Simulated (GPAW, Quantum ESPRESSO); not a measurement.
# N K ELNES/XANES of YN (Fm-3m) from DFT, part 2 of 2

Do two independent programs agree on the N K edge of YN (Fm-3m)? The same cell and functional are run with XSpectra and with GPAW.

Quantum ESPRESSO 7.5 and GPAW 26.7.0; core-hole supercells, plane-wave PAW PBE.

So far. Step 10 (The field without a hole (GPAW)): The mesh shows a gap of only 0.23 eV, so the system is treated as a metal and the core electron is put at the Fermi level (neutral cell). Step 11 (Spectrum without a core hole, N atom 2 (GPAW)): Main maxima below 24 eV (height): 5.8 eV (1.99), 9.8 eV (2.18) and 12.5 eV (1.36). 

### 12. Reference energy of the supercell (GPAW)

Total energies of two programs can't be mixed, so the cell and mesh of GPAW's hole run get a reference energy of their own.

File scf.py:

```python
import numpy as np
from ase import Atoms
from ase.parallel import parprint, paropen
from gpaw import GPAW, PW, FermiDirac, Mixer, MixerDif, setup_paths
from gpaw.test import gen
setup_paths.insert(0, '.')
gen('N', name='nch1s', xcname='PBE', corehole=(1, 0, 0), write_xml=True)
from gpaw.mpi import world
world.barrier()

atoms = Atoms('Y6N6',
    cell=[[2.4385, 4.877, 2.4385],
     [2.4385, -4.877, 2.4385],
     [2.4385, -2.4385, -4.877]],
    scaled_positions=[[0, 0, 0],
     [0.66666667, 0, 0.33333333],
     [0.5, 0.5, 0],
     [0.33333333, 0, 0.66666667],
     [0.16666667, 0.5, 0.33333333],
     [0.83333333, 0.5, 0.66666667],
     [0.75, 0.25, 0],
     [0.41666667, 0.25, 0.33333333],
     [0.25, 0.75, 0],
     [0.08333333, 0.25, 0.66666667],
     [0.91666667, 0.75, 0.33333333],
     [0.58333333, 0.75, 0.66666667]],
    pbc=True)
atoms.calc = calc = GPAW(legacy_gpaw=True, mode=PW(500), xc='PBE', setups={6: 'nch1s'},
    kpts={'size': (4, 4, 4), 'gamma': True}, occupations=FermiDirac(0.1),
    charge=0, mixer=Mixer(0.1, 5, 50), maxiter=150,
    convergence={'density': 0.0001}, txt='scf.txt')
energy = atoms.get_potential_energy() + calc.get_reference_energy()
ef = calc.get_fermi_level()
out = dict(energy=energy, fermi=ef, forces=atoms.get_forces().tolist())
parprint(f'all-electron energy {energy:.4f} eV, Fermi level {ef:.4f} eV')
ev = np.array([[calc.get_eigenvalues(k, s) for k in range(len(calc.get_ibz_k_points()))] for s in range(calc.get_number_of_spins())])
out['homo'], out['lumo'], out['counts'] = ev[ev < ef].max(), ev[ev > ef].min(), sorted(set((ev < ef).sum((0, 2)).tolist()))
out['filled'] = (ev[:, 0] < ef).sum(1).tolist()
import json
with paropen('out.json', 'w') as f:
    json.dump(out, f)
```

Started as:

```console
$ OMP_NUM_THREADS=1 mpirun -n 4 gpaw python scf.py
```

Reference energy: -561534.664 eV with the cores included.

### 13. Spectrum with XCH, N atom 2 (GPAW)

The holes are 6.0 Å apart. The excited electron is kept in the cell, where it fills the lowest empty states and screens the hole. After the field has converged, empty bands are computed with the density fixed and the dipole matrix elements are summed.

File xas.py:

```python
import numpy as np
from ase import Atoms
from ase.parallel import parprint, paropen
from gpaw import GPAW, PW, FermiDirac, Mixer, MixerDif, setup_paths
from gpaw.test import gen
setup_paths.insert(0, '.')
gen('N', name='fch1s', xcname='PBE', corehole=(1, 0, 1), write_xml=True)
from gpaw.mpi import world
world.barrier()

atoms = Atoms('Y6N6',
    cell=[[2.4385, 4.877, 2.4385],
     [2.4385, -4.877, 2.4385],
     [2.4385, -2.4385, -4.877]],
    scaled_positions=[[0, 0, 0],
     [0.66666667, 0, 0.33333333],
     [0.5, 0.5, 0],
     [0.33333333, 0, 0.66666667],
     [0.16666667, 0.5, 0.33333333],
     [0.83333333, 0.5, 0.66666667],
     [0.75, 0.25, 0],
     [0.41666667, 0.25, 0.33333333],
     [0.25, 0.75, 0],
     [0.08333333, 0.25, 0.66666667],
     [0.91666667, 0.75, 0.33333333],
     [0.58333333, 0.75, 0.66666667]],
    pbc=True)
atoms.calc = calc = GPAW(legacy_gpaw=True, mode=PW(500), xc='PBE', setups={6: 'fch1s'},
    kpts={'size': (4, 4, 4), 'gamma': True}, occupations=FermiDirac(0.1),
    charge=-1, mixer=Mixer(0.1, 5, 50), maxiter=150,
    convergence={'density': 0.0001}, txt='scf.txt')
energy = atoms.get_potential_energy() + calc.get_reference_energy()
ef = calc.get_fermi_level()
out = dict(energy=energy, fermi=ef, forces=atoms.get_forces().tolist())
parprint(f'all-electron energy {energy:.4f} eV, Fermi level {ef:.4f} eV')
ev = np.array([[calc.get_eigenvalues(k, s) for k in range(len(calc.get_ibz_k_points()))] for s in range(calc.get_number_of_spins())])
out['homo'], out['lumo'], out['counts'] = ev[ev < ef].max(), ev[ev > ef].min(), sorted(set((ev < ef).sum((0, 2)).tolist()))
out['filled'] = (ev[:, 0] < ef).sum(1).tolist()

from ase.units import Ha
from gpaw.xas import dipole_matrix_elements
nb = int(calc.get_number_of_electrons() / 2) + 136
top, nb = nb, nb + 8 + nb // 12
nscf = calc.fixed_density(kpts={'size': (5, 5, 5), 'gamma': True}, nbands=nb,
    convergence={'bands': top, 'eigenstates': 1e-5}, maxiter=60, txt='nscf.txt')
cell = atoms.cell.array
ops = [cell.T @ U.T @ np.linalg.inv(cell.T) for U in nscf.wfs.kd.symmetry.op_scc]
E = np.arange(-6, 34, 0.1)
fwhm = np.interp(E, [4, 25], [0.9, 3.5])
Y, X, zero, highest = 0, 0, 1e9, 1e9
for spin in range(nscf.get_number_of_spins()):
    wfs = nscf.wfs
    A = dipole_matrix_elements(wfs.setups[6])
    eps = np.zeros((wfs.kd.nibzkpts, nb))
    d = np.zeros((3, A.shape[1], wfs.kd.nibzkpts, nb), complex)
    for kpt in wfs.kpt_u:
        if kpt.s == spin and 6 in kpt.P_ani:
            eps[kpt.k] = kpt.eps_n * Ha
            d[:, :, kpt.k] = (kpt.weight * wfs.nspins / 2) ** 0.5 * np.inner(A, kpt.P_ani[6])
    world.sum(eps)
    world.sum(d)
    T = np.einsum('amkn,bmkn->abkn', d, d.conj()).real
    T = sum(np.einsum('ai,ijkn,bj->abkn', R, T, R) for R in ops) / len(ops)
    empty = eps > ef
    zero, highest = min(zero, eps[empty].min()), min(highest, eps[:, top - 1].min())
    lines = [(eps, T, empty)] if spin == 0 else lines + [(eps, T, empty)]
for eps, T, empty in lines:
    f = np.einsum('aakn->akn', T).reshape(3, -1)
    x = eps.ravel() - zero
    w = np.interp(x, E, fwhm) / 2.35482
    g = np.exp(-0.5 * ((E[:, None] - x) / w) ** 2) / (w * (2 * np.pi) ** 0.5)
    Y = Y + (f * empty.ravel()) @ g.T
    X = X + (f * ~empty.ravel()) @ g.T
out.update(E=E.round(2).tolist(), xas=Y.tolist(), xes=X.tolist(), zero=zero, valid=highest - zero, nk=len(eps), nb=nb)
for i in range(0, len(E), 10):
    parprint(f'{E[i]:7.2f}', *(f'{v:10.3e}' for v in Y[:, i]))
import json
with paropen('out.json', 'w') as f:
    json.dump(out, f)
```

Started as:

```console
$ OMP_NUM_THREADS=1 mpirun -n 4 gpaw python xas.py
```

The N K spectrum, N atom 2, excited-electron core hole (neutral cell) (energy from the lowest empty level; intensity scaled to a mean of 1 over the first 20 eV):

| E (eV) | intensity |
| --- | --- |
| -2.0 | 0.00 |
| -1.0 | 0.00 |
| 0.0 | 0.14 |
| 1.0 | 0.60 |
| 2.0 | 1.09 |
| 3.0 | 1.48 |
| 4.0 | 2.46 |
| 5.0 | 1.74 |
| 6.0 | 1.27 |
| 7.0 | 1.38 |
| 8.0 | 2.05 |
| 9.0 | 1.48 |
| 10.0 | 0.88 |
| 11.0 | 1.02 |
| 12.0 | 0.85 |
| 13.0 | 0.59 |
| 14.0 | 0.55 |
| 15.0 | 0.51 |
| 16.0 | 0.31 |
| 17.0 | 0.24 |
| 18.0 | 0.40 |
| 19.0 | 0.57 |
| 20.0 | 0.75 |
| 21.0 | 1.07 |
| 22.0 | 1.44 |
| 23.0 | 1.68 |
| 24.0 | 1.62 |
| 25.0 | 1.24 |
| 26.0 | 0.80 |
| 27.0 | 0.54 |
| 28.0 | 0.47 |
| 29.0 | 0.51 |
| 30.0 | 0.55 |
| 31.0 | 0.60 |
| 32.0 | 0.67 |

Main maxima below 24 eV (height): 4.2 eV (2.56), 8.1 eV (2.06), 11.1 eV (1.02) and 23.3 eV (1.70). 

The total-energy difference is 403.71 eV. With the free-atom term of -7.82 eV for this edge, the photon energy is 395.89 eV.

### 14. The two programs side by side

The line shapes differ (Lorentzian half width 0.4 eV up to 4 eV, rising linearly to 1.75 eV at 25 eV (not a setting of the program: the run's 0.4 eV curve was folded afterwards with a further Lorentzian above 4 eV), against Gaussian full width 0.9 eV up to 4 eV, rising linearly to 3.5 eV at 25 eV), so both get a further Gaussian of 1.5 eV full width before they are compared; the Lorentzian tails remain.

| E (eV) | XSpectra | GPAW |
| --- | --- | --- |
| -2.00 | 0.08 | 0.00 |
| -1.25 | 0.12 | 0.01 |
| -0.50 | 0.21 | 0.08 |
| 0.25 | 0.41 | 0.29 |
| 1.00 | 0.69 | 0.60 |
| 1.75 | 1.01 | 0.97 |
| 2.50 | 1.34 | 1.33 |
| 3.25 | 1.69 | 1.74 |
| 4.00 | 1.95 | 2.10 |
| 4.75 | 1.84 | 1.97 |
| 5.50 | 1.54 | 1.55 |
| 6.25 | 1.41 | 1.35 |
| 7.00 | 1.46 | 1.50 |
| 7.75 | 1.58 | 1.76 |
| 8.50 | 1.50 | 1.72 |
| 9.25 | 1.23 | 1.33 |
| 10.00 | 1.02 | 1.02 |
| 10.75 | 0.95 | 0.96 |
| 11.50 | 0.88 | 0.92 |
| 12.25 | 0.77 | 0.78 |
| 13.00 | 0.66 | 0.64 |
| 13.75 | 0.61 | 0.56 |
| 14.50 | 0.57 | 0.52 |
| 15.25 | 0.52 | 0.44 |
| 16.00 | 0.45 | 0.33 |
| 16.75 | 0.43 | 0.28 |
| 17.50 | 0.47 | 0.33 |
| 18.25 | 0.54 | 0.44 |
| 19.00 | 0.62 | 0.57 |
| 19.75 | 0.71 | 0.72 |
| 20.50 | 0.82 | 0.92 |
| 21.25 | 0.97 | 1.17 |
| 22.00 | 1.09 | 1.42 |
| 22.75 | 1.17 | 1.59 |
| 23.50 | 1.17 | 1.63 |
| 24.25 | 1.07 | 1.50 |
| 25.00 | 0.90 | 1.23 |
| 25.75 | 0.75 | 0.92 |
| 26.50 | 0.64 | 0.68 |
| 27.25 | 0.57 | 0.54 |
| 28.00 | 0.54 | 0.49 |
| 28.75 | 0.52 | 0.50 |
| 29.50 | 0.51 | 0.53 |
| 30.25 | 0.51 | 0.57 |
| 31.00 | 0.52 | 0.60 |
| 31.75 | 0.54 | 0.65 |

|  | XSpectra | GPAW |
| --- | --- | --- |
| k mesh of the spectrum | 6×5×6 | 5×5×5 |
| cutoff (eV) | 626 | 500 |
| highest intensity below 16 eV after the common broadening, eV (height) | 4.2 (1.96) | 4.2 (2.12) |
| zero, corrected photon energy (eV) | 395.0 | 395.9 |
| core time, hole field and spectrum | 29 min | – |

### 15. What the core hole does

XSpectra's curves. Both curves are counted from their own zero, so only the shift of weight within the empty states shows.

| E (eV) | no hole | XCH |
| --- | --- | --- |
| -2.0 | 0.03 | 0.06 |
| -1.0 | 0.05 | 0.10 |
| 0.0 | 0.10 | 0.28 |
| 1.0 | 0.23 | 0.67 |
| 2.0 | 0.44 | 1.14 |
| 3.0 | 0.67 | 1.50 |
| 4.0 | 0.93 | 2.13 |
| 5.0 | 1.28 | 1.66 |
| 6.0 | 1.88 | 1.38 |
| 7.0 | 1.57 | 1.38 |
| 8.0 | 1.36 | 2.00 |
| 9.0 | 1.49 | 1.41 |
| 10.0 | 2.23 | 0.85 |
| 11.0 | 1.48 | 1.13 |
| 12.0 | 1.09 | 0.86 |
| 13.0 | 1.61 | 0.61 |
| 14.0 | 0.93 | 0.55 |
| 15.0 | 0.73 | 0.74 |
| 16.0 | 0.71 | 0.26 |
| 17.0 | 0.57 | 0.21 |
| 18.0 | 0.23 | 0.46 |
| 19.0 | 0.24 | 0.65 |
| 20.0 | 0.62 | 0.50 |
| 21.0 | 0.46 | 1.14 |
| 22.0 | 0.48 | 1.25 |
| 23.0 | 1.11 | 1.68 |
| 24.0 | 1.01 | 2.25 |
| 25.0 | 1.56 | 0.75 |
| 26.0 | 2.42 | 0.55 |
| 27.0 | 0.96 | 0.47 |
| 28.0 | 0.68 | 0.43 |
| 29.0 | 0.52 | 0.57 |
| 30.0 | 0.55 | 0.46 |
| 31.0 | 0.60 | 0.44 |
| 32.0 | 0.49 | 0.55 |

With each curve scaled to its own mean, the area from −2 to 6 eV with the hole is 8.2 against 4.5, and the centre of weight from −1 to 20 eV moves by -1.6 eV: the hole pulls the absorber's empty states down.

### 16. Summary of results

```
absorber and edge                                     : N K, atom 2 of the ground-state input (counted from 1)
surroundings                                          : 6 Y at 2.44 Å (octahedral, site symmetry m-3m)
highest intensity below 16 eV (XSpectra, narrow line) : 4.3 eV above the zero, height 2.22
photon energy of the zero, with the added terms       : 395.0 eV (raw 402.8 eV; uncertain by a few eV)
```

**Reading.** The two programs agree closely: 8 % r.m.s. remains over the first 14 eV after a relative shift of 0.2 eV, and their photon-energy zeros differ by 0.9 eV. In XSpectra the N K edge of atom 2, with 6 Y at 2.44 Å (octahedral, site symmetry m-3m), has its highest intensity of the first 16 eV at 4.3 eV above the zero, near 399 eV in photon energy (uncertain by a few eV), 2.2 times the mean level of the first 20 eV (Lorentzian half width 0.4 eV). In XSpectra: With each curve scaled to its own mean, the area from −2 to 6 eV with the hole is 8.2 against 4.5, and the centre of weight from −1 to 20 eV moves by -1.6 eV: the hole pulls the absorber's empty states down. In GPAW: With each curve scaled to its own mean, the area from −2 to 6 eV with the hole is 8.2 against 5.0, and the centre of weight from −1 to 20 eV moves by -1.3 eV: the hole pulls the absorber's empty states down. 3 further runs of this session are left out of this account as redundant. The holes are only 6.0 Å apart, so the shape is probably not converged with cell size; no larger cell was run here. Lifetime broadening is put in by hand, and intensities beyond about 20 eV depend on it and on the partial waves. The structure is a published determination, not relaxed.

[Logs are printed without paths, hosts, clocks, repeated set-up lines and the standing remarks that a program may print on its own settings, such as how far it seeks lower states.]

[Hosts, paths, dates, database ids (printed as entryN), source tags and the programs' standing remarks are cut or masked in the printed files.]

[Lists of maxima count a maximum above −3 eV only where it reaches 4 % of the highest in the window and stands out from its surroundings by 2 % of it (1.5 % where it reaches 55 %); shoulders and weaker maxima are passed over, and of the rest the first, up to two pre-edge ones and the few strongest are named.]
